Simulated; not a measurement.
## Si (Fd-3m): V_Si, q = −2

Aim: the structure, spin and electronic states of V_Si in Si (Fd-3m) with charge −2. The model is a cell of 54 host atoms with 1 Si taken out.

Calculated with an electronic-structure code; plane-wave PAW DFT, PBEsol; relaxation and single points of a defect supercell at fixed charge in a uniform background.

**1. Set-up**

The cell holds 53 atoms: 53 Si. Cell: a = 11.527 Å, b = 11.527 Å, c = 11.527 Å, α = 60.0°, β = 60.0°, γ = 60.0°. It derives from Si (space group Fd-3m). Nearest the centre at fractional (0.500, 0.500, 0.500): Si25 at 2.35 Å, Si21 at 2.35 Å, Si9 at 2.35 Å, Si27 at 2.35 Å, Si39 at 3.84 Å, Si45 at 3.84 Å, Si33 at 3.84 Å, Si31 at 3.84 Å. The cell carries charge −2.

As a file:

```xyz
53
Lattice="0.0000 8.1506 8.1506 8.1506 0.0000 8.1506 8.1506 8.1506 0.0000" Properties=species:S:1:pos:R:3 pbc="T T T"
Si    4.0753    4.0753    4.0753
Si    2.7169    2.7169    2.7169
Si    6.7922    6.7922    4.0753
Si    5.4337    5.4337    2.7169
Si    9.5090    9.5090    4.0753
Si    8.1506    8.1506    2.7169
Si    6.7922    4.0753    6.7922
Si    5.4337    2.7169    5.4337
Si    9.5090    6.7922    6.7922
Si    8.1506    5.4337    5.4337
Si   12.2259    9.5090    6.7922
Si   10.8674    8.1506    5.4337
Si    9.5090    4.0753    9.5090
Si    8.1506    2.7169    8.1506
Si   12.2259    6.7922    9.5090
Si   10.8674    5.4337    8.1506
Si   14.9427    9.5090    9.5090
Si   13.5843    8.1506    8.1506
Si    4.0753    6.7922    6.7922
Si    2.7169    5.4337    5.4337
Si    6.7922    9.5090    6.7922
Si    5.4337    8.1506    5.4337
Si    9.5090   12.2259    6.7922
Si    8.1506   10.8674    5.4337
Si    6.7922    6.7922    9.5090
Si    5.4337    5.4337    8.1506
Si    9.5090    9.5090    9.5090
Si   12.2259   12.2259    9.5090
Si   10.8674   10.8674    8.1506
Si    9.5090    6.7922   12.2259
Si    8.1506    5.4337   10.8674
Si   12.2259    9.5090   12.2259
Si   10.8674    8.1506   10.8674
Si   14.9427   12.2259   12.2259
Si   13.5843   10.8674   10.8674
Si    4.0753    9.5090    9.5090
Si    2.7169    8.1506    8.1506
Si    6.7922   12.2259    9.5090
Si    5.4337   10.8674    8.1506
Si    9.5090   14.9427    9.5090
Si    8.1506   13.5843    8.1506
Si    6.7922    9.5090   12.2259
Si    5.4337    8.1506   10.8674
Si    9.5090   12.2259   12.2259
Si    8.1506   10.8674   10.8674
Si   12.2259   14.9427   12.2259
Si   10.8674   13.5843   10.8674
Si    9.5090    9.5090   14.9427
Si    8.1506    8.1506   13.5843
Si   12.2259   12.2259   14.9427
Si   10.8674   10.8674   13.5843
Si   14.9427   14.9427   14.9427
Si   13.5843   13.5843   13.5843
```

Known beforehand: the electronic dielectric constant, 13.29, and the static one, 13.29, computed on the host (DFPT, PBEsol).

The cell's shortest repeat is 11.5 Å.

**2. Relaxing the atoms, PBEsol**

Random displacements of about 0.05 Å break the site symmetry at the start, so that the relaxation can reach a distorted minimum if there is one. Forces are taken at the zone centre alone. The cell holds 2 electrons more than the neutral one, with a uniform background that keeps it neutral on the whole.

A first try with fixed occupations did not converge (60 cycles in all, 15 s). This run has a Fermi–Dirac width of 0.01 eV.

qm2.relax_smeared/input.yaml

```yaml
crystal:
  lattice:
    - [0.0, 2.71686156, 2.71686156]
    - [2.71686156, 0.0, 2.71686156]
    - [2.71686156, 2.71686156, 0.0]
  atoms:
    - { symbol: Si, position: [0.75, 0.75, 0.75] }
    - { symbol: Si, position: [0.5, 0.5, 0.5] }
  supercell: [3, 3, 3]
  defects: [{ vacancy: 27 }]
total_charge: -2
basis:
  ecutwfc: 420
  xc_grid: 2
hamiltonian:
  xc: pbesol
kpoints:
  mp_grid: { grid: [1, 1, 1] }
scf:
  occupations: { method: fermi_dirac, width: 0.01 }
  max_iter: 60
output:
  forces: true
  charged_corrections: { epsilon: 13.29, static_epsilon: 13.29 }
relax:
  f_tol: 0.02
  max_steps: 80
  random_displacement: { amplitude: 0.05, seed: 6594 }
checkpoint:
  write: "../qm2.relax_smeared.run"
  compress: false
  write_wavefunctions: true
  write_every: 100000
```

Run with:

```sh
dft run input.yaml --threads 4 --pin off --max-ram 6594MiB --backend cpu --events-out ev --progress --plain --runs-dir out
```

Numbers of over 12 decimals in the logs are rounded to 6 here.

Log:

```text
[... repeated set-up lines and file paths are left out, and long positions are rounded to six places ...]
Engine: dft, aarch64-unknown-linux-gnu
Pseudopotentials: kind: paw
Pseudopotential: Si, paw, valence charge 4, recommended cutoff 420 eV (normal), Si.paw
Functional definition: PBEsol
  exchange = pbesol_x
  correlation = pbesol_c
Crystal: 53 atoms, lattice volume = 1082.920 Å³
Basis set: ecut = 420 eV, 21187 PW (Γ), exchange–correlation on 160×160×160 points (8 copies of the dense FFT grid, shifted against one another)
Bands: 160, of which v1, the nominal top of the filled ones, is band 107 counted from 1 (106 counted from 0)
Symmetry: 1 space group operations
k-points: 1
Non-local potential: Si, projectors of the file, l = 0: 2, l = 1: 2, l = 2: 2
PAW form: soft (Blöchl's): semilocal exchange-correlation on the pseudo side does not see the compensation charge
PAW frozen core: Si, regenerated for the run's functional, and the local potential with it (the file was generated under x = pbe(κ = 0.804, μ = 0.219515), c = pbe(β = 0.066725))
PAW one-centre angular grid: Si, 110 points (default); XC on 64 Gauss nodes
Initial density: superposition of atomic densities (neutral atoms scaled as one to the charged cell's electrons: chi_scale 0, normalization atom), corrected by the library's trained network
Initial wavefunctions: pseudopotential atomic-orbital guess
Functional: x = pbesol(κ = 0.804, μ = 0.123457), c = pbesol(β = 0.046)
SCF iter   1: F=—  HF=-32906.307222 eV  |F-HF|=—  |Δ(HF+E_count)|=         —  Δρ=5.22e-3  dr2=1.98e0  ethr=1.77e-3  ⟨swp⟩=6.0  Hψ=738  notcnv=0  defer=15
preconditioner: auto → Resta (q_TF=auto, 2.082 Å⁻¹)  ε∞=6.3  [insulator: Δε(μ)=0.025 eV  Ē_g=7.180 eV  σ=0.010 eV  W_gap=0.55  n_scr=168 (ndim 8)  ℏωp=16.5 eV  f_vac=0.000  D(μ)=95.31/eV (n_scr^D=1210)  ε∞_Penn≈6.3]
SCF iter   2: F=—  HF=-32906.090951 eV  |F-HF|=—  |Δ(HF+E_count)|=   2.16e-1  Δρ=3.61e-3  dr2=4.81e-1  ethr=9.23e-4  ⟨swp⟩=1.0  Hψ=184  notcnv=0  defer=28
SCF iter   3: F=—  HF=-32906.062209 eV  |F-HF|=—  |Δ(HF+E_count)|=   2.87e-2  Δρ=1.70e-3  dr2=9.06e-2  ethr=2.25e-4  ⟨swp⟩=2.0  Hψ=126  notcnv=0  defer=42
SCF iter   4: F=—  HF=-32906.052613 eV  |F-HF|=—  |Δ(HF+E_count)|=   9.60e-3  Δρ=1.60e-3  dr2=1.26e-1  ethr=4.23e-5  ⟨swp⟩=3.0  Hψ=200  notcnv=0  defer=42
SCF iter   5: F=—  HF=-32906.046006 eV  |F-HF|=—  |Δ(HF+E_count)|=   6.61e-3  Δρ=4.76e-4  dr2=1.00e-2  ethr=4.23e-5  ⟨swp⟩=1.0  Hψ=118  notcnv=0  defer=42
SCF iter   6: F=—  HF=-32906.045408 eV  |F-HF|=—  |Δ(HF+E_count)|=   5.98e-4  Δρ=1.24e-4  dr2=6.92e-4  ethr=4.68e-6  ⟨swp⟩=2.0  Hψ=121  notcnv=0  defer=42
SCF iter   7: F=—  HF=-32906.045783 eV  |F-HF|=—  |Δ(HF+E_count)|=   3.75e-4  Δρ=5.12e-5  dr2=7.92e-5  ethr=3.23e-7  ⟨swp⟩=2.0  Hψ=195  notcnv=0  defer=42
SCF iter   8: F=-32906.045777 eV  HF=-32906.045782 eV  |F-HF|=5.03e-6  |Δ(HF+E_count)|=   2.29e-7  Δρ=1.72e-5  dr2=9.55e-6  ethr=4.67e-9  ⟨swp⟩=3.0  Hψ=485  notcnv=0
SCF 1 converged in 8 iterations: F = -32906.045777 eV  dr2 = 9.55e-6
  greatest PAW one-centre occupation: 0.652 electrons in one spin orbital (limit 2), on the Si atom at site 8 (counted from 0), in its partial waves of l = 0
relax step   1: F+E_penalty+E_count = -32906.04577742 eV  Δ(F+E_penalty+E_count) = +0.000e0 eV  max|allowed force component| = 1.068e0 eV/Å  Δτ_max = 0.0000 Å  (8 SCF iters, dr2 threshold 1.00e-5 eV, accepted)
[... the SCF cycles and remarks between the steps are left out from here to the last step ...]
relax step   2: F+E_penalty+E_count = -32906.85934915 eV  Δ(F+E_penalty+E_count) = -8.136e-1 eV  max|allowed force component| = 3.795e-1 eV/Å  Δτ_max = 0.1579 Å  (6 SCF iters, dr2 threshold 7.13e-5 eV, accepted)
relax step   3: F+E_penalty+E_count = -32907.07456822 eV  Δ(F+E_penalty+E_count) = -2.152e-1 eV  max|allowed force component| = 2.289e-1 eV/Å  Δτ_max = 0.2000 Å  (7 SCF iters, dr2 threshold 9.00e-6 eV, accepted)
relax step   4: F+E_penalty+E_count = -32907.19049294 eV  Δ(F+E_penalty+E_count) = -1.159e-1 eV  max|allowed force component| = 2.077e-1 eV/Å  Δτ_max = 0.1933 Å  (6 SCF iters, dr2 threshold 6.61e-6 eV, accepted)
relax step   5: F+E_penalty+E_count = -32907.30494126 eV  Δ(F+E_penalty+E_count) = -1.144e-1 eV  max|allowed force component| = 2.160e-1 eV/Å  Δτ_max = 0.1951 Å  (6 SCF iters, dr2 threshold 1.57e-5 eV, accepted)
relax step   6: F+E_penalty+E_count = -32907.45265609 eV  Δ(F+E_penalty+E_count) = -1.477e-1 eV  max|allowed force component| = 2.281e-1 eV/Å  Δτ_max = 0.1951 Å  (6 SCF iters, dr2 threshold 3.84e-5 eV, accepted)
relax step   7: F+E_penalty+E_count = -32907.60216533 eV  Δ(F+E_penalty+E_count) = -1.495e-1 eV  max|allowed force component| = 2.403e-1 eV/Å  Δτ_max = 0.1907 Å  (5 SCF iters, dr2 threshold 5.21e-5 eV, accepted)
relax step   8: F+E_penalty+E_count = -32907.72704053 eV  Δ(F+E_penalty+E_count) = -1.249e-1 eV  max|allowed force component| = 1.555e-1 eV/Å  Δτ_max = 0.1935 Å  (5 SCF iters, dr2 threshold 5.78e-5 eV, accepted)
relax step   9: F+E_penalty+E_count = -32907.75558854 eV  Δ(F+E_penalty+E_count) = -2.855e-2 eV  max|allowed force component| = 2.333e-1 eV/Å  Δτ_max = 0.2000 Å  (6 SCF iters, dr2 threshold 1.01e-5 eV, accepted)
relax step  10: F+E_penalty+E_count = -32907.76375908 eV  Δ(F+E_penalty+E_count) = -8.171e-3 eV  max|allowed force component| = 8.977e-2 eV/Å  Δτ_max = 0.0342 Å  (4 SCF iters, dr2 threshold 2.28e-5 eV, accepted)
relax step  11: F+E_penalty+E_count = -32907.72575319 eV  Δ(F+E_penalty+E_count) = +3.801e-2 eV  max|allowed force component| = 2.239e-1 eV/Å  Δτ_max = 0.0972 Å  (6 SCF iters, dr2 threshold 1.19e-6 eV, rejected (line search))
relax step  12: F+E_penalty+E_count = -32907.76841006 eV  Δ(F+E_penalty+E_count) = -4.651e-3 eV  max|allowed force component| = 3.324e-2 eV/Å  Δτ_max = 0.0193 Å  (7 SCF iters, accepted)
relax step  13: F+E_penalty+E_count = -32907.76899267 eV  Δ(F+E_penalty+E_count) = -5.826e-4 eV  max|allowed force component| = 3.426e-2 eV/Å  Δτ_max = 0.0151 Å  (5 SCF iters, accepted)
SCF iter   1: F=—  HF=-32907.769188 eV  |F-HF|=—  |Δ(HF+E_count)|=         —  Δρ=2.76e-4  dr2=6.72e-4  ethr=2.94e-6  ⟨swp⟩=5.0  Hψ=382  notcnv=0  defer=46
SCF iter   2: F=—  HF=-32907.769100 eV  |F-HF|=—  |Δ(HF+E_count)|=   8.75e-5  Δρ=1.52e-4  dr2=1.76e-4  ethr=3.14e-7  ⟨swp⟩=1.0  Hψ=184  notcnv=0  defer=46
SCF iter   3: F=—  HF=-32907.769057 eV  |F-HF|=—  |Δ(HF+E_count)|=   4.34e-5  Δρ=1.54e-5  dr2=3.24e-6  ethr=8.23e-8  ⟨swp⟩=3.0  Hψ=220  notcnv=0  defer=46
SCF iter   4: F=—  HF=-32907.769450 eV  |F-HF|=—  |Δ(HF+E_count)|=   3.93e-4  Δρ=3.65e-6  dr2=1.84e-7  ethr=1.51e-9  ⟨swp⟩=2.0  Hψ=174  notcnv=0  defer=46
SCF iter   5: F=-32907.769450 eV  HF=-32907.769450 eV  |F-HF|=3.66e-9  |Δ(HF+E_count)|=   4.63e-8  Δρ=9.10e-7  dr2=2.07e-8  ethr=4.67e-11  ⟨swp⟩=4.0  Hψ=471  notcnv=0
SCF 14 converged in 5 iterations: F = -32907.769450 eV  dr2 = 2.07e-8
relax step  14: F+E_penalty+E_count = -32907.76944991 eV  Δ(F+E_penalty+E_count) = -4.572e-4 eV  max|allowed force component| = 2.989e-3 eV/Å  Δτ_max = 0.0078 Å  (5 SCF iters, accepted)
NSCF: frozen V_eff on 1 k-points
the band table was solved once a step of the walk had ended and its energy, with any forces and stress, was formed, with the checks that follow a solve (843 applications of the Hamiltonian). They found nothing against the state; [...]
SCF converged after 5 iterations
Free energy (F): -32907.769450 eV
Harris-Foulkes:  -32907.769450 eV  (|F-HF|=3.66e-9)
Internal energy: -32907.769450 eV  (E = F + TS)
E sigma→0 (E₀):  -32907.769450 eV
Fermi energy:    6.331899 eV
--- Per-component energies (eV) ---
  E_band       = 226.827305
  E_kinetic    = 2191.825920
  E_local      = -1759.515855  (includes V_loc(G=0)·N_el)
  E_nonlocal   = 1382.751876
  E_hartree    = 527.483199
  E_xc         = -2916.087265
  E_vxc        = -2506.285855  (∫ρ·V_xc dr)
  E_paw        = -26450.423164  (= ΣΔE_a)
  E_vpaw       = -136.915557  (= ΣTr[D̂ρ^β])
  E_aug_tail   = 0.000303  (compensation charges beyond the density's cutoff)
  E_ewald      = -5885.477178
  E_core_change = 1.672715  (= ΣΔE_core)
  E_smearing   = -0.000000  (= −TS)
  E_closure    = -0.000000  (closes the sum)
  E_deformation_potential = -24.631532  (in the stress; not in F)
  Σ components = -32907.769450   (vs F -32907.769450, Δ=0.00e0)
--- Forces (eV/Å), atoms counted from 1 ---
  atom   1  Si     0.00001892    -0.00066131     0.00006638
  atom   2  Si    -0.00027953     0.00065436     0.00148537
  [... 6 atoms left out ...]
  atom   9  Si     0.00032322    -0.00024001    -0.00142744
  [... 2 atoms left out ...]
  atom  12  Si    -0.00084225     0.00166129     0.00100177
  [... 8 atoms left out ...]
  atom  21  Si     0.00096098    -0.00188059    -0.00039068
  atom  22  Si     0.00018387    -0.00212503    -0.00061738
  [... 2 atoms left out ...]
  atom  25  Si    -0.00021494     0.00068315     0.00154680
  atom  26  Si    -0.00032824    -0.00061400    -0.00042791
  atom  27  Si    -0.00181798    -0.00003597     0.00245314
  [... 1 atom left out ...]
  atom  29  Si     0.00116222     0.00114188     0.00069388
  [... 1 atom left out ...]
  atom  31  Si     0.00077196     0.00039472     0.00012771
  [... 1 atom left out ...]
  atom  33  Si    -0.00023373    -0.00046123     0.00027014
  [... 20 atoms left out ...]
  max |Σ_I F_I| component: 1.14e-5 eV/Å
--- Charged-cell corrections in eV (Makov–Payne, q = -2.000 e, ε = 13.290) ---
  F (periodic)     = -32907.769450  (uncorrected; the corrections below are reported, never added to it)
  E_corr1          = +0.609487  (monopole, q²α_M/2εL)
  F Makov-Payne    = -32907.159963  (F + E_corr1; no measured alignment; for a localised charge, not one spread in a band: unchecked)
  no potential alignment in this run, which stands beside a crystal: run the host's input off dft write-host-input, and read the two finished runs by dft place-levels (neither reads a slab, a wire or a sheet, whose cell leaves a vacuum)
--- Band table (eV) ---
  k-point 0: bands = ["-6.0208", "-4.8558", "-4.8118", "-4.6713", [... 152 left out ...] "10.3040", "10.3087", "10.3781", "10.8909"]
--- Relaxed structure (14 steps of the walk, 13 accepted, 0 SCFs on fresh bases) ---
  F+E_penalty+E_count = -32907.76944991 eV   max|allowed force component| = 2.989e-3 eV/Å
  atoms:
    - { symbol: Si, position: [0.247156, 0.246653, 0.253801] }
    - { symbol: Si, position: [0.163054, 0.162596, 0.172176] }
    [... 6 atoms left out ...]
    - { symbol: Si, position: [0.264085, 0.570187, 0.583579] }
    [... 2 atoms left out ...]
    - { symbol: Si, position: [0.168782, 0.495646, 0.831596] }
    [... 8 atoms left out ...]
    - { symbol: Si, position: [0.570766, 0.263210, 0.583704] }
    - { symbol: Si, position: [0.496272, 0.168126, 0.505311] }
    [... 2 atoms left out ...]
    - { symbol: Si, position: [0.627202, 0.626745, 0.120958] }
    - { symbol: Si, position: [0.496970, 0.496346, 0.171317] }
    - { symbol: Si, position: [0.627076, 0.626763, 0.626522] }
    [... 1 atom left out ...]
    - { symbol: Si, position: [0.496810, 0.496326, 0.836691] }
    [... 1 atom left out ...]
    - { symbol: Si, position: [0.497723, 0.842552, 0.163854] }
    [... 1 atom left out ...]
    - { symbol: Si, position: [0.497687, 0.842557, 0.497214] }
    [... 20 atoms left out ...]
```

Run time: 43 s. Hardware: 4 threads of Arm Neoverse V2, shared host; peak memory 0.94 GiB.

The steps of the relaxation:

| step | energy less that of the first step (eV) | largest force component (eV/Å) |
| --- | --- | --- |
| 1 | 0.0000 | 1.0682 |
| 2 | -0.8136 | 0.3795 |
| 3 | -1.0288 | 0.2289 |
| 4 | -1.1447 | 0.2077 |
| 5 | -1.2592 | 0.2160 |
| 6 | -1.4069 | 0.2281 |
| 7 | -1.5564 | 0.2403 |
| 8 | -1.6813 | 0.1555 |
| 9 | -1.7098 | 0.2333 |
| 10 | -1.7180 | 0.0898 |
| 11 | -1.6800 | 0.2239 |
| 12 | -1.7226 | 0.0332 |
| 13 | -1.7232 | 0.0343 |
| 14 | -1.7237 | 0.0030 |

Relaxation step 11 was tried and not accepted.

The atoms that moved most (Å, from the sites as typed, ahead of the random displacement, the mean shift of all atoms taken out):

```csv
atom,dx,dy,dz,length
Si25,-0.701,-0.702,0.714,1.222
Si27,0.703,0.701,0.713,1.222
Si9,-0.108,0.109,0.010,0.154
Si21,0.107,-0.107,0.007,0.152
Si28,-0.001,-0.001,-0.103,0.103
Si39,0.063,-0.063,-0.036,0.096
Si16,-0.063,0.063,-0.036,0.096
Si33,0.049,-0.049,0.059,0.091
```

The largest force component ends at 0.0030 eV/Å, within the tolerance of 0.02 eV/Å. The energy fell by 1.72 eV, counted from the randomly displaced start.

Neighbours of the ideal centre at the end:

```csv
atom,distance (Å)
Si9,2.222
Si21,2.230
Si25,3.567
Si27,3.580
Si16,3.750
Si39,3.756
Si10,3.811
Si22,3.817
Si12,3.820
Si24,3.824
Si26,3.828
Si29,3.842
```

(Continued in part 2 of 2.)

[Logs are printed without paths, hosts, clocks, repeated set-up lines and the standing remarks that a program may print on its own settings, such as how far it seeks lower states.]

[Hosts, paths, dates, database ids (printed as entryN), source tags and the programs' standing remarks are cut or masked in the printed files.]

[A defect's name tells the site on which it was built; relaxed atoms can leave that site.]

[For some hosts the program warned that the k-mesh of the response run may be too coarse for force constants and the static dielectric constant; such warnings are not shown here.]
